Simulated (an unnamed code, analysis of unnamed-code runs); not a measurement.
# MgS (Fm-3m):Sn_Mg, energy along the line between two charge states (+1/0), part 2 of 2

Aim: the energy curves of two charge states of Sn_Mg in MgS (Fm-3m) along the line between their structures, and what follows for transitions and capture. Model: a cell of 64 host atoms with 1 Mg taken out and 1 Sn put in, both states relaxed beforehand.

unnamed code; plane-wave PAW DFT, PBEsol; two charge states of a defect supercell on the line between their minima, with what follows for optical transitions and capture.

So far. Step 7 (The coupling): The largest couplings of the defect level to single states of the window: c3 (+2.67 eV) 0.072, c7 (+3.32 eV) 0.066, c6 (+3.30 eV) 7.7e-4, c5 (+3.30 eV) 5.4e-4, c4 (+3.30 eV) 3.0e-4. Step 8 (Masses of the carriers): Second differences of the edge levels at 0.03 Å⁻¹, averaged as inverse masses over directions and degenerate bands, give 0.34 mₑ for electrons and 0.48 mₑ for holes (no spin–orbit coupling). They enter the Sommerfeld factor and the thermal velocity alone.

## (11) Vibrational modes, charge 0

Forces under small displacements give the force constants. A mode that lives on the defect needs only the atoms around it, at up to six displacements each.

The 17 atoms nearest to the defect's starting centre are displaced in turn, the others stay at rest.

The choice cuts a shell of neighbours at 3.71 Å, so modes on the outermost atoms depend on the cut, which can also split degenerate modes.

The input phon.q0/input.yaml has the atoms of cc1.q0.l0/input.yaml; these sections differ:

```yaml
output: {}
checkpoint:
  read: "../q0.relax_smeared.run"
  write: "../phon.q0.run"
  compress: false
  write_wavefunctions: false
  write_every: 100000
phonons:
  supercell: [1, 1, 1]
  displaced_sites: [11, 18, 26, 30, 33, 41, 43, 45, 50, 52, 56, 57, 58, 59, 60, 61, 62]
```

The run is started by

```bash
> dft run input.yaml --threads 4 --pin off --max-ram 14131MiB --backend cpu --events-out ev --progress --plain --runs-dir out
```

Elapsed: 12 min, on 4 threads of Arm Neoverse V2, shared host; peak memory 1.5 GiB; 47 min of CPU time.

Frequencies (cm⁻¹): 103, 104, 107, 159, 162, 163, 171, 171, 175, 177, 184, 185, 193, 200, 203, 204, 206, 206, 216, 223, 224, 229, 231, 231, 233, 233, 233, 235, 235, 237, 238, 239, 241, 242, 242, 245, 249, 249, 253, 256, 260, 261, 263, 264, 284, 288, 289, 290, 297, 298, 300.

## (12) Line shape with phonon sidebands

One effective mode gives only a mean. Projecting the change of structure on the computed modes gives a Huang–Rhys factor for each, and their generating function the shape of the band.

File cc1.sidebands.yaml:

```yaml
coupling:
  runs:
    modes: phon.q0.run
    ground: q0.relax_smeared.run
    excited: qp1_M1.relax_smeared.run
zero_phonon_energy: "1.807 eV"
zero_phonon_broadening: "7 meV"
mode_broadening: "6 meV"
energy_range: ["0.15 eV", "3.47 eV"]
energy_step: "7 meV"
temperatures: [77, 300]
```

The run is started by

```bash
> dft sum-sidebands cc1.sidebands.yaml
```

It took 0.54 s on 4 threads.

Huang–Rhys factor 6.52, relaxation energy 0.238 eV.

Read off the spectra:

```tsv
T (K)	Debye-Waller factor	zero-phonon share of emission	emission peak (eV)	emission mean (eV)	emission width at half height (eV)	absorption peak (eV)	absorption width at half height (eV)
77	0.00140	0.00211	1.62	1.60	0.21	2.03	0.217
300	2.2e-5	3.3e-5	1.62	1.61	0.273	2.03	0.28
```

The zero-phonon share of the emitted photons exceeds the Debye–Waller factor because emission is weighted by the cube of the photon energy.

Modes that hold over 1 % of the sum:

```tsv
mode (meV)	partial Huang–Rhys factor
32.6	0.319
32.8	0.144
35.3	0.413
35.7	0.109
35.9	0.953
37.2	4.550
```

The emission by photon energy:

```tsv
photon energy (eV)	77 K (eV⁻¹)	300 K (eV⁻¹)
0.6	1.4e-4	1.4e-4
0.8	5.2e-4	5.4e-4
1.0	0.00198	0.00226
1.2	0.0160	0.0344
1.4	0.642	0.832
1.6	4.06	3.25
1.8	0.219	0.799
2.0	0.0286	0.0384
2.2	0.0163	0.0171
2.4	0.0119	0.0121
2.6	0.00967	0.00978
2.8	0.00841	0.00846
3.0	0.00762	0.00764
3.2	0.00710	0.00710
3.4	0.00674	0.00673
```

Absorption against photon energy; read off at these points:

```tsv
photon energy (eV)	77 K (eV⁻¹)	300 K (eV⁻¹)
0.50	2.3e-4	2.3e-4
0.60	3.2e-4	3.2e-4
0.70	4.3e-4	4.3e-4
0.80	5.7e-4	5.8e-4
0.90	7.6e-4	7.7e-4
1.00	0.00102	0.00104
1.10	0.00138	0.00141
1.20	0.00190	0.00195
1.30	0.00268	0.00277
1.40	0.00391	0.00412
1.50	0.00603	0.00656
1.60	0.0101	0.0129
1.70	0.0201	0.0544
1.80	0.100	0.382
1.90	1.19	1.54
2.00	3.77	2.99
2.03	4.05	3.16
2.10	3.18	2.83
2.20	1.19	1.47
2.30	0.263	0.477
2.40	0.0520	0.114
2.50	0.0177	0.0289
2.60	0.0104	0.0122
2.70	0.00741	0.00788
2.80	0.00566	0.00587
2.90	0.00451	0.00463
3.00	0.00370	0.00378
3.10	0.00312	0.00317
3.20	0.00267	0.00271
3.30	0.00233	0.00235
3.40	0.00205	0.00207
```

The width given to each mode stands in for the continuum of phonons. With 1.0 meV in place of 6.0, the emission peak at 77 K goes from 1.620 to 1.585 eV; the factors don't depend on it. The printed width spans the outermost points at half height, so it can jump when a separate sideband passes that height.

## (13) Results

```json
{
  "level (plus 1/0) above the valence top": "0.92 eV",
  "ΔQ": "1.34 amu½ Å",
  "relaxation energy of charge plus 1": "0.27 eV",
  "relaxation energy of charge 0": "0.26 eV",
  "effective phonon of charge 0": "34 meV",
  "Huang–Rhys factor of charge 0": "7.5",
  "vertical level, plus 1 to 0": "1.09 eV above the valence top",
  "vertical level, 0 to plus 1": "0.19 eV above the valence top",
  "coupling to the filled band states v2 v3 v4": "8.2e-5 eV amu⁻½ Å⁻¹",
  "coupling to the empty band states c1 c2": "4.0e-6 eV amu⁻½ Å⁻¹",
  "Huang–Rhys factor from the modes": "6.52",
  "zero-phonon share of the emission at 77 K": "0.0021",
  "emission peak at 300 K": "1.62 eV"
}
```

In words: A change of charge +1/0 moves the atoms by ΔQ = 1.34 amu½ Å and the cell's lattice takes up 0.27 eV (charge +1) and 0.26 eV (charge 0). From the lower to the upper state's minimum the largest moves are about 0.09 Å, by 6 S atoms, 2.7 Å from the defect's centre. From the cell's curves alone, an electron falling from the conduction bottom emits at 1.55 eV, and lifting it back takes 2.08 eV. For +1 to 0, the corrected one-particle levels (0.70 and 1.47 eV) miss the vertical level from total energies (1.09 eV) by up to 0.39 eV; PBEsol's curvature in the occupation and the error of the finite-size corrections both go into that miss. At the zone centre alone the level lies at 0.65 eV, against 0.92 eV on the finer mesh; the vertical levels belong to the first, so they are off by about as much. Along this line the defect level barely couples to the empty band states taken, so the printed electron coefficient (2.5e-34 cm³/s at 300 K) isn't taken as a result: other states of the band, or modes off this line, can couple more. Along this line the defect level barely couples to the filled band states taken, so the printed hole coefficient (5.3e-18 cm³/s at 300 K) isn't taken as a result: other states of the band, or modes off this line, can couple more. Mode by mode, S = 6.52, with the largest part (4.55) on the mode at 37 meV; the zero-phonon line holds 0.0021 of the emission at 77 K and 3.3e-5 at 300 K. Only the displaced atoms' modes count, so soft and long-range modes are missing, and the held neighbours change those that count, so S and the zero-phonon share are rough. The log puts 17 % of the squared change of structure outside these modes. The line gave 7.53 with one mode for all atoms of the cell. One coordinate stands for all modes. Where the curves cross high up or not at all, a rate falls steeply with the energy released, so the functional's gap error can move it by orders of magnitude. Ions beyond the cell can't answer the change of charge, so relaxation energies and S on the line, which come from uncorrected cell energies, are too small in ionic hosts, in small cells by a factor that can pass two. The runs told in this session's steps took 20 min of wall time together, on 4 threads. What this leaves open: sampling at the zone centre alone can move energies of charged and open-shell states by tenths of an eV or more in cells of this size; PBEsol makes the gap too small and tends to spread out bound carriers; spin–orbit coupling, which can matter with heavy atoms, is left out.

[Logs are printed without paths, hosts, clocks, repeated set-up lines and the standing remarks that a program may print on its own settings, such as how far it seeks lower states.]

[Hosts, paths, dates, database ids (printed as entryN), source tags and the programs' standing remarks are cut or masked in the printed files.]

[For some hosts the program warned that the k-mesh of the response run may be too coarse for force constants and the static dielectric constant; such warnings are not shown here.]
